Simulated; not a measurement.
# TiAl3 (I4/mmm): mode 7 B1g against volume, fitted and tested on a withheld row

System: TiAl3 (I4/mmm), 3 Al and 1 Ti in the cell. From the study “Phonons of TiAl3 (I4/mmm) against volume”.

Method: DFT PBEsol, scalar-relativistic, plane waves, PAW; PAW set soft_1. Settings shared by all rows: cutoff 420 eV, 16×16×16 k-mesh. These are harmonic frequencies at zero temperature: anharmonic shifts, linewidths and thermal expansion are left out. The runs are without spin polarisation, although the cell has an odd electron count. The PAW files were made for PBE; the program adapts parts of them to the functional of the run, but their partial waves stay those of PBE, an approximation that was not tested in this session. Only the zone centre was solved, so an instability at another wavevector cannot show here.

Each mode is tracked from rest by its pattern, and modes that stay within 0.3 cm⁻¹ of each other stand once; shape and atoms are relaxed in each cell where symmetry leaves them free; all runs use 16×16×16 k points and Methfessel-Paxton smearing of 0.2 eV.

Computed values, one withheld:

```
volume (Å³/atom)  mode 7 B1g (cm⁻¹)
          14.004             302.42
          14.316                  ?
          14.627             284.42
          14.938             275.77
          15.249             267.34
          15.405             263.21
           15.56             259.12
          15.872             251.11
          16.183             243.30
          16.494             235.67
```

**Question.** Fit the rows given and predict the mode 7 B1g at volume = 14.316 Å³/atom.

**Law.** A mode obeys ln ω = const − γ ln V where its Grüneisen parameter γ is constant; over this range γ drifts, so a cubic in u = ln(V/15.405) is fitted. In symbols, ln ω = c0 + c1 u + c2 u² + c3 u³, with mode 7 B1g in cm⁻¹.

**Fit.** Least squares on 9 rows gives c0 = 5.5729, c1 = -1.5459, c2 = -1.0064 and c3 = -0.71486.

```csv
volume (Å³/atom),ln ω,computed,fit,computed − fit
14.004,5.7118,302.42,302.406,0.014
14.627,5.6505,284.42,284.408,0.012
14.938,5.6196,275.77,275.767,0.003
15.249,5.5885,267.34,267.343,-0.003
15.405,5.5730,263.21,263.196,0.014
15.56,5.5573,259.12,259.128,-0.008
15.872,5.5259,251.11,251.091,0.019
16.183,5.4943,243.30,243.278,0.022
16.494,5.4624,235.67,235.659,0.011
```

At u = 0 the slope gives γ = −c1 = 1.55, and γ changes by −2 c2 = 2.01 per unit of ln V.

**Prediction.** At volume = 14.316 Å³/atom, the fit gives ln ω = 5.6811, so the law predicts 293.274 cm⁻¹. The computed value is 293.30 cm⁻¹, 0.026 above the prediction (under 0.1 % of it). The row lies between fitted rows, so this is an interpolation.

Wall times in the study that this comes from, which may hold more runs than are used here (PBEsol, TiAl3, 4 atoms, k-mesh 16×16×16, cutoff 420 eV), all on 4 threads of Arm Neoverse V1, shared host:

| run | runs | wall time |
| --- | --- | --- |
| cell relaxation | 11 | 18 to 25 s each |
| DFPT phonons | 10 | 1.7 to 1.9 min each |

[Logs are printed without paths, hosts, clocks, repeated set-up lines and the standing remarks that a program may print on its own settings, such as how far it seeks lower states.]

[Hosts, paths, dates, database ids (printed as entryN), source tags and the programs' standing remarks are cut or masked in the printed files.]
